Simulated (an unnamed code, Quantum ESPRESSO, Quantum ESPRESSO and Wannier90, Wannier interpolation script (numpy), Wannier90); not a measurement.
# Pt: spin Hall conductivity from Wannier functions

Aim: the intrinsic spin Hall conductivity of Pt and its change with filling.

Method: PBE, plane waves, spinors with spin–orbit coupling; Wannier interpolation, in Quantum ESPRESSO and Wannier90.

Most raw output is cut from this account.

### 1. Starting point

It takes space group Fm-3m (No. 225, cubic). Conventional cell: a = 3.922 Å, b = 3.922 Å, c = 3.922 Å, α = 90.00°, β = 90.00°, γ = 90.00°. Pt has 12 Pt at 2.77 Å nearest.

The cell is taken from the Crystallography Open Database. 

### 2. Self-consistent run

A spin Hall current needs spin–orbit coupling here, so the states are spinors from the start. The run fixes the density and the energy scale for the windows of the Wannier step.

scf.in reads:

```
&control
  calculation = 'scf', prefix = 'w', outdir = './tmp', pseudo_dir = './pseudo'
/
&system
  ibrav = 0, nat = 1, ntyp = 1
  ecutwfc = 71
  occupations = 'smearing', smearing = 'mp', degauss = 0.009996
  nbnd = 29
  noncolin = .true., lspinorb = .true.
/
&electrons
  conv_thr = 1e-09, mixing_beta = 0.4, mixing_mode = 'TF', electron_maxstep = 100
/
CELL_PARAMETERS angstrom
 0.00000000 1.96090000 1.96090000
 1.96090000 0.00000000 1.96090000
 1.96090000 1.96090000 0.00000000
ATOMIC_SPECIES
 Pt 1.0 Pt.upf
ATOMIC_POSITIONS crystal
 Pt 0.00000000 0.00000000 0.00000000
K_POINTS automatic
 9 9 9 0 0 0
```

Started as:

```console
$ OMP_NUM_THREADS=1 mpirun -n 2 pw.x -nk 2 -in scf.in > scf.out
```

Wall time 20 s (2 MPI ranks of Arm Neoverse V1, shared host).

This step gave:

```yaml
fermi_energy: 23.63 eV
```

The run, held to time reversal, converged; its Fermi energy lies at 23.63 eV on this program's zero.

### 3. States along a path

A path that lies mostly off the mesh serves as the test of the interpolation.

bands.in reads:

```
&control
  calculation = 'bands', prefix = 'w', outdir = './tmp', pseudo_dir = './pseudo', verbosity = 'low'
/
&system
  ibrav = 0, nat = 1, ntyp = 1
  ecutwfc = 71
  occupations = 'smearing', smearing = 'mp', degauss = 0.009996
  nbnd = 29
  noncolin = .true., lspinorb = .true.
/
&electrons
  conv_thr = 1e-09, mixing_beta = 0.4, mixing_mode = 'TF', electron_maxstep = 100, diago_full_acc = .true.
/
CELL_PARAMETERS angstrom
 0.00000000 1.96090000 1.96090000
 1.96090000 0.00000000 1.96090000
 1.96090000 1.96090000 0.00000000
ATOMIC_SPECIES
 Pt 1.0 Pt.upf
ATOMIC_POSITIONS crystal
 Pt 0.00000000 0.00000000 0.00000000
K_POINTS crystal_b
6
 0.00000000 0.00000000 0.00000000 10
 0.50000000 0.00000000 0.50000000 10
 0.62500000 0.25000000 0.62500000 10
 0.37500000 0.37500000 0.75000000 10
 0.00000000 0.00000000 0.00000000 10
 0.50000000 0.50000000 0.50000000 10
```

Started as:

```console
$ OMP_NUM_THREADS=1 mpirun -n 2 pw.x -nk 2 -in bands.in > bands.out
```

Run time: 18 s. Hardware: 2 MPI ranks; 36 s of CPU time.

### 4. States on the Wannier mesh

This interface needs every point of a uniform mesh, without symmetry, and many empty states for the outer window.

nscf.in reads:

```
&control
  calculation = 'nscf', prefix = 'w', outdir = './tmp', pseudo_dir = './pseudo', verbosity = 'low'
/
&system
  ibrav = 0, nat = 1, ntyp = 1
  ecutwfc = 71
  occupations = 'smearing', smearing = 'mp', degauss = 0.009996
  nbnd = 46
  noncolin = .true., lspinorb = .true.
  nosym = .true., noinv = .true.
/
&electrons
  conv_thr = 1e-09, mixing_beta = 0.4, mixing_mode = 'TF', electron_maxstep = 100, diago_full_acc = .true.
/
CELL_PARAMETERS angstrom
 0.00000000 1.96090000 1.96090000
 1.96090000 0.00000000 1.96090000
 1.96090000 1.96090000 0.00000000
ATOMIC_SPECIES
 Pt 1.0 Pt.upf
ATOMIC_POSITIONS crystal
 Pt 0.00000000 0.00000000 0.00000000
K_POINTS crystal
216
 0.0000000000 0.0000000000 0.0000000000 0.00462963
 0.0000000000 0.0000000000 0.1666666667 0.00462963
 0.0000000000 0.0000000000 0.3333333333 0.00462963
 ... (the rest of the uniform mesh)
```

Started as:

```console
$ OMP_NUM_THREADS=1 mpirun -n 2 pw.x -nk 2 -in nscf.in > nscf.out
```

The job ended after 2.3 min (2 MPI ranks; 4.7 min of CPU time).

### 5. Overlaps, projections and spin matrices

Overlaps between neighbouring points give spreads and the position operator; the spin matrices serve the spin current.

pw2wan.in reads:

```
&inputpp
  outdir = './tmp', prefix = 'w', seedname = 'w'
  write_mmn = .true., write_amn = .true., write_spn = .true., spn_formatted = .true.
/
```

Started as:

```console
$ OMP_NUM_THREADS=1 mpirun -n 2 pw2wannier90.x -in pw2wan.in > pw2wannier90.out
```

Run time: 36 s. Hardware: 2 MPI ranks.

### 6. Wannier90

The subspace is chosen for smoothness across the zone with the frozen states kept; with no localisation steps the functions are the projections of the trial orbitals on that subspace.

w.win reads:

```
num_wann = 18
num_bands = 38
exclude_bands = 1-8
dis_win_max = 64.78
dis_froz_max = 26.63
dis_num_iter = 100
dis_conv_tol = 1e-7
dis_mix_ratio = 0.8
num_iter = 0
conv_tol = 1e-6
conv_window = 4
num_print_cycles = 50
guiding_centres = true
spinors = true
spn_formatted = true
write_u_matrices = true
begin projections
f=0.000000,0.000000,0.000000:s;p;d
end projections
begin unit_cell_cart
ang
 0.00000000 1.96090000 1.96090000
 1.96090000 0.00000000 1.96090000
 1.96090000 1.96090000 0.00000000
end unit_cell_cart
begin atoms_frac
Pt 0.00000000 0.00000000 0.00000000
end atoms_frac
mp_grid = 6 6 6
begin kpoints
 0.0000000000 0.0000000000 0.0000000000
 0.0000000000 0.0000000000 0.1666666667
 0.0000000000 0.0000000000 0.3333333333
 ... (the rest of the uniform mesh)
end kpoints
```

Started as:

```console
$ OMP_NUM_THREADS=1 mpirun -n 2 wannier90.x w > wannier90.out
```

Numbers from this step:

| Quantity | Value |
| --- | --- |
| gauge-invariant spread | 14.10 Å² |
| diagonal spread | 0.001628 Å² |
| off-diagonal spread | 10.16 Å² |
| total spread | 24.26 Å² |

### 7. Check of the interpolation

Before any sum the model is held against the path.

w.win reads:

```
(the same file with)
geninterp = true
```

Started as:

```console
$ OMP_NUM_THREADS=1 postw90.x w > geninterp.out
```

Wannier model against the run's bands. The electronic bands at the labelled points (eV, zero at the Fermi level; # counts the bands kept):

| point | #5 | #6 | #7 | #8 | #9 | #10 | #11 | #12 |
| --- | --- | --- | --- | --- | --- | --- | --- | --- |
| Γ | -4.28 | -4.28 | -3.30 | -3.30 | -1.47 | -1.47 | -1.47 | -1.47 |
| halfway | -3.50 | -3.50 | -2.01 | -2.01 | -1.94 | -1.94 | -0.69 | -0.69 |
| X | -0.20 | -0.20 | 0.12 | 0.12 | 1.09 | 1.09 | 1.50 | 1.50 |
| halfway | -1.40 | -1.40 | -0.49 | -0.49 | 0.52 | 0.52 | 3.88 | 3.88 |
| U | -3.02 | -3.02 | -1.36 | -1.36 | -0.05 | -0.05 | 5.74 | 5.74 |
| halfway | -4.40 | -4.40 | -1.92 | -1.92 | 0.06 | 0.06 | 5.86 | 5.86 |
| K | -3.02 | -3.02 | -1.36 | -1.36 | -0.05 | -0.05 | 5.74 | 5.74 |
| halfway | -4.02 | -4.02 | -2.56 | -2.56 | -2.27 | -2.27 | 0.17 | 0.17 |
| Γ | -4.28 | -4.28 | -3.30 | -3.30 | -1.47 | -1.47 | -1.47 | -1.47 |
| halfway | -4.10 | -4.10 | -2.92 | -2.92 | -1.63 | -1.63 | -1.05 | -1.05 |
| L | -3.44 | -3.44 | -0.65 | -0.65 | -0.26 | -0.26 | 0.39 | 0.39 |

The same for DFT:

```
point     #5     #6     #7     #8     #9    #10    #11    #12
    Γ  -4.28  -4.28  -3.30  -3.30  -1.47  -1.47  -1.47  -1.47
    X  -0.20  -0.20   0.12   0.12   1.09   1.09   1.50   1.50
    U  -3.01  -3.01  -1.35  -1.35  -0.05  -0.05   5.62   5.62
    K  -3.01  -3.01  -1.35  -1.35  -0.05  -0.05   5.62   5.62
    Γ  -4.28  -4.28  -3.30  -3.30  -1.47  -1.47  -1.47  -1.47
    L  -3.44  -3.44  -0.65  -0.65  -0.26  -0.26   0.39   0.39
```

Numbers from this step:

```
miss along the path near the Fermi energy, r.m.s.  : 0.0055 eV
miss along the path near the Fermi energy, largest : 0.0243 eV
```

### 8. Sums over the zone

The spin Berry curvature peaks sharply where spin–orbit coupling splits states near the Fermi energy, so the sum is repeated on finer meshes, and a temperature smooths the occupation step.

A script takes Wannier90's subspace and gauge as they are, with no iterations of its own, and reads the exact spin matrices. Pairs of states closer than 0.02 eV are damped in the spin and orbital sums (the key broadening serves the optics alone). Meshes are rounded to multiples of the Wannier mesh, and the results are averaged over the point group, which imposes its zeros and equalities. The key l_leaves_out drops the listed p shells from the orbital operator. 

berry.in reads:

```
seed = w
model = wannier90
reduce_mesh = true
fermi_energy = 23.63120
temperature = 100
threads = 2
electrons = 10
meshes = 42 42 42  90 90 90  138 138 138
outer_window = 13.17 64.78
frozen_window = 13.17 26.63
l_leaves_out = 2  # p shells of the metals
broadening = 0.1
```

Started as:

```console
$ python berry.py berry.in
```

Run time: 56 s. Hardware: 2 threads; peak memory 0.26 GiB; 1.8 min of CPU time.

Counting electrons on the dense mesh moves the Fermi energy by +37 meV from the typed one; the mesh and smearing of the self-consistent run and the miss of the model all enter. All sums of the script use the moved value.

The model follows the run's bands within 1.5 eV of the Fermi energy to 5.5 meV r.m.s. and 24 meV at worst, inside the 50 and 400 meV that were set as limits.

On the meshes from coarse to fine the spin Hall component z:xy at 100 K reads 2183, 2180 and 2182 (hbar/e) S/cm. The last step changes it by under 1 %, so at the Fermi energy the sum has settled for this model.

T = 100 K, mesh [138, 138, 138]. The spin Hall conductivity, z:xy = x:yz = y:zx by shift of the Fermi energy, zero at the neutral filling:

| shift of the Fermi energy (eV) | spin Hall conductivity, z:xy = x:yz = y:zx ((hbar/e) S/cm) |
| --- | --- |
| -1.50 | -450 |
| -1.40 | -228 |
| -1.35 | -167 |
| -1.25 | -55.3 |
| -1.20 | 1.4 |
| -1.10 | 119 |
| -1.00 | 248 |
| -0.95 | 308 |
| -0.85 | 397 |
| -0.75 | 519 |
| -0.70 | 584 |
| -0.60 | 722 |
| -0.55 | 794 |
| -0.45 | 933 |
| -0.35 | 1094 |
| -0.30 | 1221 |
| -0.20 | 1583 |
| -0.10 | 1950 |
| -0.05 | 2098 |
| 0.00 | 2182 |
| 0.05 | 2202 |
| 0.10 | 2181 |
| 0.20 | 2087 |
| 0.30 | 1952 |
| 0.35 | 1871 |
| 0.45 | 1698 |
| 0.55 | 1529 |
| 0.60 | 1450 |
| 0.70 | 1296 |
| 0.75 | 1220 |
| 0.85 | 1079 |
| 0.95 | 937 |
| 1.00 | 880 |
| 1.10 | 797 |
| 1.20 | 732 |
| 1.25 | 704 |
| 1.35 | 652 |
| 1.40 | 628 |
| 1.50 | 588 |

Lorentzian half width 0.1 eV; sound only where both levels lie in the frozen window. The interband conductivity, Re xx = Re yy = Re zz by photon energy:

photon energy (eV), interband conductivity, Re xx = Re yy = Re zz (S/cm) and a bar:
```
    0.000       1003 
    0.200       1185 #
    0.400       2107 ###
    0.600       6722 ################
    0.800      11704 ##############################
    1.000      11163 ############################
    1.200       9616 ########################
    1.400       8401 #####################
    1.600       7461 ##################
    1.800       6670 ################
    2.000       6083 ##############
    2.200       5494 #############
    2.400       5162 ############
    2.600       5030 ###########
    2.800       4988 ###########
    3.000       4747 ##########
    3.200       4557 ##########
    3.400       4466 ##########
    3.600       4382 #########
    3.800       4274 #########
    4.000       3971 ########
    4.200       3682 ########
    4.400       3538 #######
    4.600       3406 #######
    4.800       3248 ######
    5.000       3111 ######
    5.200       3093 ######
    5.400       2993 ######
    5.600       2848 #####
    5.800       2827 #####
    6.000       2945 #####
```

### 9. Spin Hall conductivity by postw90

postw90 gives one component by its own formula, as a check of size and sign.

w.win reads:

```
(the same file with)
berry = true
berry_task = shc
shc_method = qiao
berry_kmesh = 24 24 24
shc_alpha = 1
shc_beta = 2
shc_gamma = 3
kubo_adpt_smr = false
kubo_smr_fixed_en_width = 0.1
fermi_energy_min = 22.6312
fermi_energy_max = 24.6312
fermi_energy_step = 0.1
```

Started as:

```console
$ OMP_NUM_THREADS=1 mpirun -n 2 postw90.x w > shc.out
```

T = 0 K, mesh [24, 24, 24]. Spin Hall conductivity, z:xy against shift of the Fermi energy, zero at the Fermi energy typed for the model:

```csv
shift of the Fermi energy (eV),"spin Hall conductivity, z:xy ((hbar/e) S/cm)"
-1.000,233
-0.900,336
-0.800,379
-0.700,481
-0.600,631
-0.500,855
-0.400,1034
-0.300,1063
-0.200,1306
-0.100,1667
0.000,2175
0.100,2144
0.200,1891
0.300,1844
0.400,1764
0.500,1648
0.600,1508
0.700,1121
0.800,1007
0.900,817
1.000,321
```

The scan is centred on the Fermi energy typed for the model. At zero temperature and on this coarse mesh it is a rough check: at zero shift it gives 2175, and the dense sum at 100 K gave 2182 for this component, at a Fermi energy moved by +37 meV. The two also damp close pairs of states differently (0.1 and 0.02 eV), which matters where spin–orbit splittings are that small.

### 10. A check by hand

The volume an atom is 15.08 Å³, and its cube root, d = 2.47 Å, serves as a length scale. One conductance quantum over that length gives (e²/h)/d = 3.874×10⁻⁵ S / 2.47×10⁻⁸ cm = 1568 S/cm. The computed 2182 (ħ/e) × S/cm is 1.39 of that. For a sample with a resistivity of 50 μΩ cm (σ = 2×10⁴ S/cm, a value assumed for the example) the spin Hall angle, θ = (2e/ħ) σ_s/σ, would be 2 × 2182/20000 = 22 %; authors who leave out the factor 2 quote half of that.

### 11. Summary of results

- spin Hall conductivity z:xy (spin:current,field) at 100 K: 2182 (hbar/e) S/cm
- Wannier functions: 18, miss along the path 5.5 meV r.m.s. near the Fermi energy

In words: The spin Hall conductivity z:xy is 2182 (hbar/e) S/cm, of the size found in the strongest spin Hall conductors. Within ±1.0 eV this spin Hall component is largest in size, about 2202, with the Fermi energy shifted by 0.05 eV; away from zero shift the mesh wasn't checked. Along the transition series the intrinsic spin Hall conductivity tends to be negative up to about seven s and d electrons an atom and positive beyond, following the sign of L·S. This crystal has 10, and its sign follows the trend. Only the intrinsic part is computed; wherever there are carriers, scattering adds side-jump and skew parts of either sign.

[Logs and program files are shortened in this print: banners, set-up blocks, solver, clock and traceback lines can be left out without a mark of their own.]

[Logs are printed without paths, hosts, clocks, repeated set-up lines and the standing remarks that a program may print on its own settings, such as how far it seeks lower states.]

[Hosts, paths, dates, database ids (printed as entryN), source tags and the programs' standing remarks are cut or masked in the printed files.]

[Where a cell is said to come from a database of computed structures, the database is the Materials Project.]

[Lattice constants of own cells that a recipe calls measured were typed without a cited source.]

[This study's Quantum ESPRESSO runs used version 7.5.]
